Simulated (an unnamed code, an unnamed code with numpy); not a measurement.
# BAs: band edges, effective masses and transport, part 3 of 3

Wanted: the gap, valleys, effective masses and constant-relaxation-time transport of BAs.

unnamed code; DFT LDA, scalar-relativistic, plane waves, norm-conserving pseudopotentials.

So far, gap on the ground-state mesh (eV): step 2 (a first look on a coarse mesh) 1.24; step 3 (k-mesh 10×10×10, smearing width 0.02 eV) 1.14; step 7 (k-mesh 10×10×10, smearing width 0.01 eV, other band count) 1.14.

### 8. Transport from the interpolated bands (continued)

Mean of the diagonal. The Seebeck coefficient by p-type doping:

```
p-type doping (cm^-3)  300 K (μV/K)  600 K (μV/K)  900 K (μV/K)
               1.0e17           676           792           377
               1.0e18           478           594           632
               3.0e18           385           500           551
               1.0e19           286           397           449
               3.0e19             -           306           356
               1.0e20           140           211           256
               3.0e20          77.2           130           168
               1.0e21          28.9          59.4            88
```

Density of states against energy, zero at the valence-band maximum; read off at these points:

```
energy (eV)  density of states (states/eV/cell)
      -1.50                                0.54
      -1.46                               0.557
      -1.40                               0.481
      -1.30                               0.385
      -1.20                               0.405
      -1.10                               0.368
      -1.00                               0.323
      -0.90                               0.262
      -0.80                               0.257
      -0.70                               0.203
      -0.60                               0.173
      -0.50                               0.178
      -0.40                               0.144
      -0.30                               0.121
      -0.20                               0.114
      -0.10                               0.072
       0.00                               0.005
       0.10                                   0
       0.20                                   0
       0.30                                   0
       0.40                                   0
       0.50                                   0
       0.60                                   0
       0.70                                   0
       0.80                                   0
       0.90                                   0
       1.00                                   0
       1.10                                   0
       1.20                              0.0620
       1.30                               0.105
       1.40                               0.167
       1.50                               0.256
       1.60                                0.28
       1.70                               0.325
       1.80                               0.345
       1.90                               0.400
       2.00                               0.442
       2.10                               0.472
       2.20                                0.53
       2.24                               0.563
       2.30                               0.515
       2.40                               0.560
       2.44                                0.65
       2.48                               0.686
       2.50                               0.614
       2.54                               0.713
       2.60                               0.635
```

The hot, lightly doped rows show conduction by both carriers. Its onset is set by the gap, which a semilocal level does not get right.

Settings: bands on 18×18×18 points, 1247 star functions (5 a point), sums on 108×108×108; no shift of the gap.

The thermal density-of-states mass of electrons, 1.2 mₑ, agrees with 1.2 mₑ from the curvature and the valley count.

### 9. Outcome

```json
{
  "gap": "1.140 eV, indirect",
  "valence-band maximum": "Γ",
  "conduction-band minimum": "Γ–X at 0.80",
  "electron masses (mₑ)": "0.215, 0.215, 1.12",
  "electron valleys": "6",
  "hole masses along [100], from the top branch down (mₑ)": "0.234, 0.234, 0.225",
  "hole masses along [111], from the top branch down (mₑ)": "0.563, 0.563, 0.106",
  "Seebeck coefficient at 300 K, n-type 1e19 cm⁻³ (x, y, z)": "-319, -319, -319 µV/K",
  "Seebeck coefficient at 300 K, p-type 1e19 cm⁻³ (x, y, z)": "286, 286, 286 µV/K"
}
```

**Reading.** BAs has an indirect gap of 1.14 eV at this level, from Γ to Γ–X at 0.80, with conductivity masses of 0.29 mₑ (from the curvature) for electrons and 0.30 mₑ (thermal average) for holes. The conduction valley is strongly anisotropic: its heaviest mass is 5.2 times its lightest. The valence top is 3-fold degenerate, so holes have several branches whose masses depend on direction. Spin–orbit coupling, left out here, would split a branch off, which lowers the hole density of states and the p-type Seebeck coefficient. At 1e20 cm⁻³ and 300 K the power factor over τ is about equal for electrons and holes. At low doping and high temperature, carriers excited across this gap cut the Seebeck coefficient and raise the Lorenz number. Between 1e17 and 1e18 cm⁻³ the Seebeck coefficient of holes falls by 198 µV/K, the (k/e) ln 10 = 198 µV/K a decade of a non-degenerate gas. At 300 K and 1e18 cm⁻³ the holes give a Lorenz number of 2.42e-8 V²/K², against 1.86e-8 for one parabolic band: non-parabolic or further bands raise it, and so does an edge that the interpolation resolves poorly, so the value is rough. Semilocal functionals usually give gaps that are too small, and light masses that are too light along with them. Spin–orbit coupling is left out, which can shift and split bands of the heavier elements. The cell is held at the given size, where this functional leaves a pressure of -3.9 GPa; gaps, masses and elastic constants belong to that cell.

Comparison with the measured values:

```
                  quantity  measured  LDA norm-conserving
band gap (direct gap) (eV)      4.12      3.26 (-0.86 eV)
```

Measured values from arxiv:1911.04914 (2019).

**Verdict.** The band gap is off by -0.86 eV: a clear miss. Local and semilocal functionals usually give gaps below the measured ones. An optical gap can lie under the band gap by the exciton's binding. Zero-point and thermal motion shift the measured gap.

Measured cost of this study's runs, whether or not they are used above (unnamed code, LDA, BAs, 2 atoms, cutoff 1088.5 eV), all on 8 threads of Arm Neoverse N1, shared host:

| run | k-mesh | dense mesh | runs | wall time |
| --- | --- | --- | --- | --- |
| SCF | 6×6×6 | – | 1 | 0.6 s |
| SCF | 10×10×10 | – | 1 | 1.8 s |
| SCF, dense-mesh levels and bands, from a saved state | 10×10×10 | 18×18×18 | 1 | 7 s |
| SCF and states at listed k-points, from a saved state | 10×10×10 | – | 3 | 2.2 to 4.3 s each |

[Launcher and loader lines and one remark on files are left out of these logs.]

[Logs are printed without paths, hosts, clocks, repeated set-up lines and the standing remarks that a program may print on its own settings, such as how far it seeks lower states.]

[Hosts, paths, dates, database ids (printed as entryN), source tags and the programs' standing remarks are cut or masked in the printed files.]
